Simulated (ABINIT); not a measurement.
# K2PdC2 (P-3m1): G0W0 with ABINIT, start to end

Wanted: ground state, empty states, screening and self-energy for K2PdC2 (P-3m1).

Main program and level: ABINIT 10.8.3; PBEsol and many-body steps on it, plane waves.

Report form: the programs' logs are mostly left out.

In doubt: a PseudoDojo file used here is known to give poor structures and forces, which bears on pressures, cells, forces and phonons.

## 1. The starting structure

The structure is trigonal, space group P-3m1 (No. 164). Conventional cell: a = 5.118 Å, b = 5.118 Å, c = 5.258 Å, α = 90.00°, β = 90.00°, γ = 120.00°. Nearest to K lie 6 C at 3.00 to 3.45 Å and 3 Pd at 3.30 Å. Nearest to Pd lie 4 C at 2.00 to 3.26 Å and 6 K at 3.30 Å. Nearest to C lie 1 C at 1.26 Å and 2 Pd at 2.00 to 3.26 Å and 6 K at 3.00 to 3.45 Å. Farther neighbours are not listed.

Coordinates:

```cif
data_structure
_symmetry_space_group_name_H-M 'P-3m1'
_symmetry_Int_Tables_number 164
_cell_length_a 5.1182
_cell_length_b 5.1182
_cell_length_c 5.2581
_cell_angle_alpha 90.000
_cell_angle_beta 90.000
_cell_angle_gamma 120.000
_cell_volume 119.29
loop_
_atom_site_label
_atom_site_type_symbol
_atom_site_symmetry_multiplicity
_atom_site_Wyckoff_symbol
_atom_site_fract_x
_atom_site_fract_y
_atom_site_fract_z
_atom_site_occupancy
K1 K 2 d 0.66667 0.33333 0.72020 1
Pd1 Pd 1 a 0.00000 0.00000 0.00000 1
C1 C 2 c 0.00000 0.00000 0.62020 1
```

The cell and positions are those that the Materials Project relaxed with its own functionals (PBE, PBE+U or r2SCAN), kept fixed.

## 2. Ground state

This step: ABINIT 10.8.3; DFT, PBEsol, plane waves, norm-conserving pseudopotentials.

The ground-state density comes first.

run.abi

```
acell 3*1.0 Angstrom
rprim 
  5.118184061448 -0.000000000011 0.000000000000
  -2.559092030714 4.432477418464 0.000000000000
  0.000000000000 0.000000000000 5.258137180000
ntypat 3
znucl 19 46 6
natom 5
typat 1 1 2 3 3
xred 
  0.666666666667 0.333333333333 0.720198210000
  0.333333333333 0.666666666667 0.279801790000
  0.000000000000 0.000000000000 0.000000000000
  0.000000000000 0.000000000000 0.620196780000
  0.000000000000 0.000000000000 0.379803220000
pp_dirpath "pseudos"
pseudos "K.upf, Pd.upf, C.upf"
ecut 37
ngkpt 6 6 4
nshiftk 1
shiftk 0 0 0
kptopt 1
chksymbreak 0
nband 28
occopt 1
tolvrs 1e-10
nstep 60
prtwf 0
optforces 0
optstress 0
indata_prefix "in"
outdata_prefix "out"
tmpdata_prefix "tmp"
```

Started as:

```bash
OMP_NUM_THREADS=1 mpirun -n 4 abinit run.abi > log
```

The job ended after 1.8 min (4 MPI ranks of Arm Neoverse V1, shared host; peak memory 0.54 GiB).

Numbers from this step:

```yaml
total_energy: -5628.7685 eV
gap: 1.364 eV
k_of_the_valence_top: 0, 0, 0.5
k_of_the_conduction_bottom: 0.5, 0, 0.5
least_direct_gap: 1.390 eV
```

The gap is indirect, with the least direct gap 0.03 eV higher.

## 3. Bands along the symmetry lines

The cheap functional maps the bands first; the places of the edges decide which points the dearer methods must see.

run.abi

```
acell 3*1.0 Angstrom
rprim 
  5.118184061448 -0.000000000011 0.000000000000
  -2.559092030714 4.432477418464 0.000000000000
  0.000000000000 0.000000000000 5.258137180000
ntypat 3
znucl 19 46 6
natom 5
typat 1 1 2 3 3
xred 
  0.666666666667 0.333333333333 0.720198210000
  0.333333333333 0.666666666667 0.279801790000
  0.000000000000 0.000000000000 0.000000000000
  0.000000000000 0.000000000000 0.620196780000
  0.000000000000 0.000000000000 0.379803220000
pp_dirpath "pseudos"
pseudos "K.upf, Pd.upf, C.upf"
ecut 37
iscf -2
irdden 1
kptopt 0
nkpt 75
kpt 
  0.00000000 0.00000000 0.00000000
  0.06250000 0.00000000 0.00000000
  0.12500000 0.00000000 0.00000000
  0.18750000 0.00000000 0.00000000
  0.25000000 0.00000000 0.00000000
  0.31250000 0.00000000 0.00000000
  0.37500000 0.00000000 0.00000000
  0.43750000 0.00000000 0.00000000
  0.50000000 0.00000000 0.00000000
  0.47916667 0.04166667 0.00000000
  0.45833333 0.08333333 0.00000000
  0.43750000 0.12500000 0.00000000
  0.41666666 0.16666666 0.00000000
  0.39583333 0.20833333 0.00000000
  0.37500000 0.25000000 0.00000000
  0.35416666 0.29166666 0.00000000
  0.33333333 0.33333333 0.00000000
  0.29166666 0.29166666 0.00000000
  0.25000000 0.25000000 0.00000000
  0.20833333 0.20833333 0.00000000
  0.16666666 0.16666666 0.00000000
  0.12500000 0.12500000 0.00000000
  0.08333333 0.08333333 0.00000000
  0.04166667 0.04166667 0.00000000
  0.00000000 0.00000000 0.00000000
  0.00000000 0.00000000 0.06250000
  0.00000000 0.00000000 0.12500000
  0.00000000 0.00000000 0.18750000
  0.00000000 0.00000000 0.25000000
  0.00000000 0.00000000 0.31250000
  0.00000000 0.00000000 0.37500000
  0.00000000 0.00000000 0.43750000
  0.00000000 0.00000000 0.50000000
  0.06250000 0.00000000 0.50000000
  0.12500000 0.00000000 0.50000000
  0.18750000 0.00000000 0.50000000
  0.25000000 0.00000000 0.50000000
  0.31250000 0.00000000 0.50000000
  0.37500000 0.00000000 0.50000000
  0.43750000 0.00000000 0.50000000
  0.50000000 0.00000000 0.50000000
  0.47916667 0.04166667 0.50000000
  0.45833333 0.08333333 0.50000000
  0.43750000 0.12500000 0.50000000
  0.41666666 0.16666666 0.50000000
  0.39583333 0.20833333 0.50000000
  0.37500000 0.25000000 0.50000000
  0.35416666 0.29166666 0.50000000
  0.33333333 0.33333333 0.50000000
  0.29166666 0.29166666 0.50000000
  0.25000000 0.25000000 0.50000000
  0.20833333 0.20833333 0.50000000
  0.16666666 0.16666666 0.50000000
  0.12500000 0.12500000 0.50000000
  0.08333333 0.08333333 0.50000000
  0.04166667 0.04166667 0.50000000
  0.00000000 0.00000000 0.50000000
  0.50000000 0.00000000 0.50000000
  0.50000000 0.00000000 0.43750000
  0.50000000 0.00000000 0.37500000
  0.50000000 0.00000000 0.31250000
  0.50000000 0.00000000 0.25000000
  0.50000000 0.00000000 0.18750000
  0.50000000 0.00000000 0.12500000
  0.50000000 0.00000000 0.06250000
  0.50000000 0.00000000 0.00000000
  0.33333333 0.33333333 0.50000000
  0.33333333 0.33333333 0.43750000
  0.33333333 0.33333333 0.37500000
  0.33333333 0.33333333 0.31250000
  0.33333333 0.33333333 0.25000000
  0.33333333 0.33333333 0.18750000
  0.33333333 0.33333333 0.12500000
  0.33333333 0.33333333 0.06250000
  0.33333333 0.33333333 0.00000000
istwfk *1
nband 29
nbdbuf 2
tolwfr 1e-08
nstep 40
prtwf 0
prtvol 0
indata_prefix "in"
outdata_prefix "out"
tmpdata_prefix "tmp"
```

Run time: 2.8 min. Hardware: 4 MPI ranks; peak memory 0.59 GiB; 11 min of CPU time.

Numbers from this step:

| Property | Result |
| --- | --- |
| gap | 1.364 eV |
| k of the valence top | 0, 0, 0.5 |
| k of the conduction bottom | 0.5, 0, 0.5 |
| least direct gap | 1.390 eV |

The gap is 1.364 eV, as in the run before at this level.

Electronic bands along the path, in eV, zero at the top of the highest filled band:

| point | band 19 | band 20 | band 21 | band 22 | band 23 | band 24 | band 25 | band 26 |
| --- | --- | --- | --- | --- | --- | --- | --- | --- |
| Γ | -1.90 | -1.51 | -1.14 | -1.14 | 4.11 | 4.45 | 5.27 | 5.27 |
| halfway | -1.88 | -1.18 | -1.09 | -0.98 | 3.19 | 3.89 | 5.02 | 5.54 |
| M | -1.86 | -1.23 | -1.05 | -0.51 | 2.47 | 3.63 | 4.64 | 5.40 |
| halfway | -1.88 | -1.19 | -1.07 | -0.48 | 2.55 | 3.32 | 4.78 | 5.57 |
| K | -1.90 | -1.12 | -1.12 | -0.43 | 2.83 | 2.83 | 5.15 | 5.15 |
| halfway | -1.88 | -1.16 | -1.10 | -0.87 | 3.05 | 3.74 | 4.98 | 5.55 |
| Γ | -1.90 | -1.51 | -1.14 | -1.14 | 4.11 | 4.45 | 5.27 | 5.27 |
| halfway | -1.14 | -1.14 | -0.88 | -0.88 | 3.72 | 3.72 | 3.86 | 4.83 |
| A | -1.14 | -1.14 | 0.00 | 0.00 | 2.66 | 2.66 | 3.71 | 4.57 |
| halfway | -1.10 | -1.09 | -0.03 | -0.01 | 2.00 | 2.76 | 4.20 | 4.93 |
| L | -1.05 | -0.76 | -0.05 | -0.03 | 1.36 | 2.85 | 4.78 | 4.80 |
| halfway | -1.07 | -0.74 | -0.06 | -0.04 | 1.53 | 2.50 | 4.85 | 4.88 |
| H | -1.11 | -0.71 | -0.06 | -0.06 | 1.93 | 1.93 | 4.89 | 4.89 |
| halfway | -1.14 | -1.02 | -0.04 | -0.02 | 1.93 | 2.66 | 4.33 | 5.01 |
| A | -1.14 | -1.14 | 0.00 | 0.00 | 2.66 | 2.66 | 3.71 | 4.57 |
| jump to L | -1.05 | -0.76 | -0.05 | -0.03 | 1.36 | 2.85 | 4.78 | 4.80 |
| halfway | -1.06 | -1.05 | -0.84 | -0.58 | 2.16 | 3.73 | 3.96 | 4.93 |
| M | -1.86 | -1.23 | -1.05 | -0.51 | 2.47 | 3.63 | 4.64 | 5.40 |
| jump to H | -1.11 | -0.71 | -0.06 | -0.06 | 1.93 | 1.93 | 4.89 | 4.89 |
| halfway | -1.15 | -0.92 | -0.92 | -0.52 | 2.61 | 2.61 | 4.56 | 4.56 |
| K | -1.90 | -1.12 | -1.12 | -0.43 | 2.83 | 2.83 | 5.15 | 5.15 |

## 4. Empty states on the mesh, 3×3×2 mesh, 111 bands

The sums over transitions need many empty states on a uniform mesh; this step solves for them.

run.abi

```
acell 3*1.0 Angstrom
rprim 
  5.118184061448 -0.000000000011 0.000000000000
  -2.559092030714 4.432477418464 0.000000000000
  0.000000000000 0.000000000000 5.258137180000
ntypat 3
znucl 19 46 6
natom 5
typat 1 1 2 3 3
xred 
  0.666666666667 0.333333333333 0.720198210000
  0.333333333333 0.666666666667 0.279801790000
  0.000000000000 0.000000000000 0.000000000000
  0.000000000000 0.000000000000 0.620196780000
  0.000000000000 0.000000000000 0.379803220000
pp_dirpath "pseudos"
pseudos "K.upf, Pd.upf, C.upf"
ecut 37
ngkpt 3 3 2
nshiftk 1
shiftk 0 0 0
kptopt 1
chksymbreak 0
iscf -2
irdden 1
istwfk *1
nband 111
nbdbuf 10
tolwfr 1e-09
nstep 60
prtvol 0
indata_prefix "in"
outdata_prefix "out"
tmpdata_prefix "tmp"
```

Run time: 62 s. Hardware: 4 MPI ranks; peak memory 0.42 GiB; 4.1 min of CPU time.

Numbers from this step:

```yaml
gap: 1.694 eV
k_of_the_valence_top: 0, 0, 0.5
k_of_the_conduction_bottom: 0.3333, 0, 0.5
least_direct_gap: 1.714 eV
k_points_computed: 6
lowest_point_of_the_top_converged_band_above_the_valence_top: 37.57 eV
```

On this mesh the gap is 1.694 eV. The earlier step found 1.364 eV, so this mesh misses an edge.

## 5. Screening, 3×3×2 mesh, 101 bands, screening to 106.1 eV

The RPA dielectric matrix is built and inverted for each q.

This step: RPA screening on PBEsol, plane waves, norm-conserving pseudopotentials.

Changes to run.abi since step 4:

```diff
@@ -23,10 +23,11 @@
 chksymbreak 0
-iscf -2
-irdden 1
 istwfk *1
-nband 111
-nbdbuf 10
-tolwfr 1e-09
-nstep 60
-prtvol 0
+occopt 1
+irdwfk 1
+optdriver 3
+nband 101
+ecuteps 3.9
+inclvkb 2
+awtr 1
+symchi 1
 indata_prefix "in"
```

Run time: 44 s. Hardware: 4 MPI ranks; peak memory 1.2 GiB; 2.9 min of CPU time.

Numbers from this step:

```
ε∞ with local fields, on this mesh, along the program's q direction : 10.52
the same without local fields                                       : 12.55
plasma frequency                                                    : 22.55 eV
plane waves in the screening matrix                                 : 315
```

Local fields lower ε∞ by 16 %. On a Γ-centred mesh this coarse the value itself is usually too large, while a short band sum pulls it down.

## 6. Self-energy, 3×3×2 mesh, 101 bands, screening to 106.1 eV

The self-energy is evaluated for the states that the input lists, and the levels follow from it, in one-shot runs by the linearised quasiparticle equation.

This step: G0W0 on PBEsol, plane waves, norm-conserving pseudopotentials.

Changes to run.abi since step 5:

```diff
@@ -26,8 +26,19 @@
 irdwfk 1
-optdriver 3
+optdriver 4
 nband 101
+gwcalctyp 0
+ecutsigx 37
+symsigma 1
+nkptgw 3
+kptgw 
+  0.0000000000 0.0000000000 0.5000000000
+  0.3333333333 0.0000000000 0.5000000000
+  0.0000000000 0.0000000000 0.0000000000
+bdgw 
+  21 24
+  21 24
+  21 24
 ecuteps 3.9
-inclvkb 2
-awtr 1
-symchi 1
+irdscr 1
+ppmodel 1
 indata_prefix "in"
```

Elapsed: 17 s, on 4 MPI ranks; peak memory 0.98 GiB.

Numbers from this step:

```
G0W0 gap on the points computed              : 2.434 eV
starting gap on the mesh                     : 1.694 eV
k of the valence top                         : 0, 0, 0.5
k of the conduction bottom                   : 0.3333, 0, 0.5
Z at the valence top                         : 0.755
Z at the conduction bottom                   : 0.804
least direct G0W0 gap on the computed points : 2.461 eV
```

The gap on the mesh goes from 1.69 eV to 2.43 eV, a correction of +0.74 eV. The start differs from the 1.36 eV found before because the two sample other k points.

Limits: finite bands, cutoff and mesh; no spin polarisation; d states lean on the start; no spin-orbit coupling; coarse k mesh. v1 is the top filled band, c1 the lowest empty one. Levels before and after the correction, in eV, zero at the valence-band top of each column:

|  | conduction bottom | valence top |
| --- | --- | --- |
| Kohn-Sham | 1.69 | 0.00 |
| G0W0 | 2.43 | 0.00 |

|  | level | energy (eV) |
| --- | --- | --- |
| Kohn-Sham | (0 0 0.5) v2-v1 | 0.000 |
| Kohn-Sham | (0 0 0.5) c1-c2 | 2.660 |
| Kohn-Sham | (0.333 0 0.5) v2 | -0.042 |
| Kohn-Sham | (0.333 0 0.5) v1 | -0.020 |
| Kohn-Sham | (0.333 0 0.5) c1 | 1.694 |
| Kohn-Sham | (0.333 0 0.5) c2 | 2.804 |
| G0W0 | (0 0 0.5) v2-v1 | 0.000 |
| G0W0 | (0 0 0.5) c1-c2 | 3.821 |
| G0W0 | (0.333 0 0.5) v2 | -0.055 |
| G0W0 | (0.333 0 0.5) v1 | -0.027 |
| G0W0 | (0.333 0 0.5) c1 | 2.434 |
| G0W0 | (0.333 0 0.5) c2 | 3.896 |

## 7. Where the time went

Times are wall times on 4 MPI ranks of Arm Neoverse V1, shared host, good to a factor of about two.

| step | time | share | memory (GiB) |
| --- | --- | --- | --- |
| ground state | 1.8 min | 27 % | 0.54 |
| bands along the symmetry lines | 2.8 min | 42 % | 0.59 |
| empty states on the mesh | 62 s | 15 % | 0.42 |
| screening | 44 s | 11 % | 1.2 |
| self-energy | 17 s | 4 % | 0.98 |

## 8. Summary of results

```json
{
 "PBEsol gap": "1.36 eV, indirect (only 26 meV under the direct gap)",
 "G0W0 gap on the mesh": "2.43 eV",
 "G0W0 gap over the zone (rigid shift)": "2.10 eV",
 "GW settings": "3×3×2 mesh, 101 bands, screening to 106.1 eV, Godby-Needs plasmon pole",
 "known limits": "not at the basis limit; no spin polarisation; d states lean on the start; no spin-orbit coupling; coarse k mesh"
}
```

G0W0 moves the gap on the mesh from 1.69 eV to 2.43 eV (+0.74 eV), with Z of 0.76 and 0.80 at the edges. The mesh misses the band edges by 0.33 eV in all; a rigid shift gives 2.10 eV for the zone. Local fields lower the RPA ε∞ on this mesh from 12.55 to 10.52; a Γ-centred mesh this coarse tends to raise both, most where the direct gap is narrow, while a short band sum lowers them. Only 3 of the mesh's irreducible points were corrected, so a valley elsewhere could overtake. The dearest step here is «bands along the symmetry lines». Bands and cutoff are finite, so the gap is not at the basis limit. The miss can reach some tenths of an eV and take either sign; the mesh is an error of its own. In the G0W0 run levels were corrected at 3 k points alone, so a gap called «on the mesh» is the least over those, and an edge elsewhere would be missed. A denser mesh or path gives a starting gap of 1.36 eV: the GW mesh misses a band edge, so its gaps are not the fundamental one. The 3×3×2 mesh is coarse for this cell, which bears on the long-range parts of exchange and screening. The runs have no spin polarisation. For a closed low-spin shell that is the natural state; where a d or f shell is open it is a constraint, and the gap is then not the crystal's own. With d states at the gap, one-shot GW leans hard on its start. The many-body steps are scalar-relativistic: spin-orbit coupling is not in them.

[Paths, hosts, dates, memory and timing lines, banners, echoed tables and standing remarks are left out of the program output.]

[Logs are printed without paths, hosts, clocks, repeated set-up lines and the standing remarks that a program may print on its own settings, such as how far it seeks lower states.]

[Runs of the session that timed out or met a known fault of the program may be left out.]

[Hosts, paths, dates, database ids (printed as entryN), source tags and the programs' standing remarks are cut or masked in the printed files.]

[G0W0 gaps are taken among the corrected bands and points alone; a level outside them can change the order at an edge.]

[Where the unnamed code stands beside ABINIT at settings called matched, ABINIT's density can come from a denser mesh and the files from another edition; pairs whose starting gaps differed by over 0.03 eV were left out, so agreement reads better than it is.]
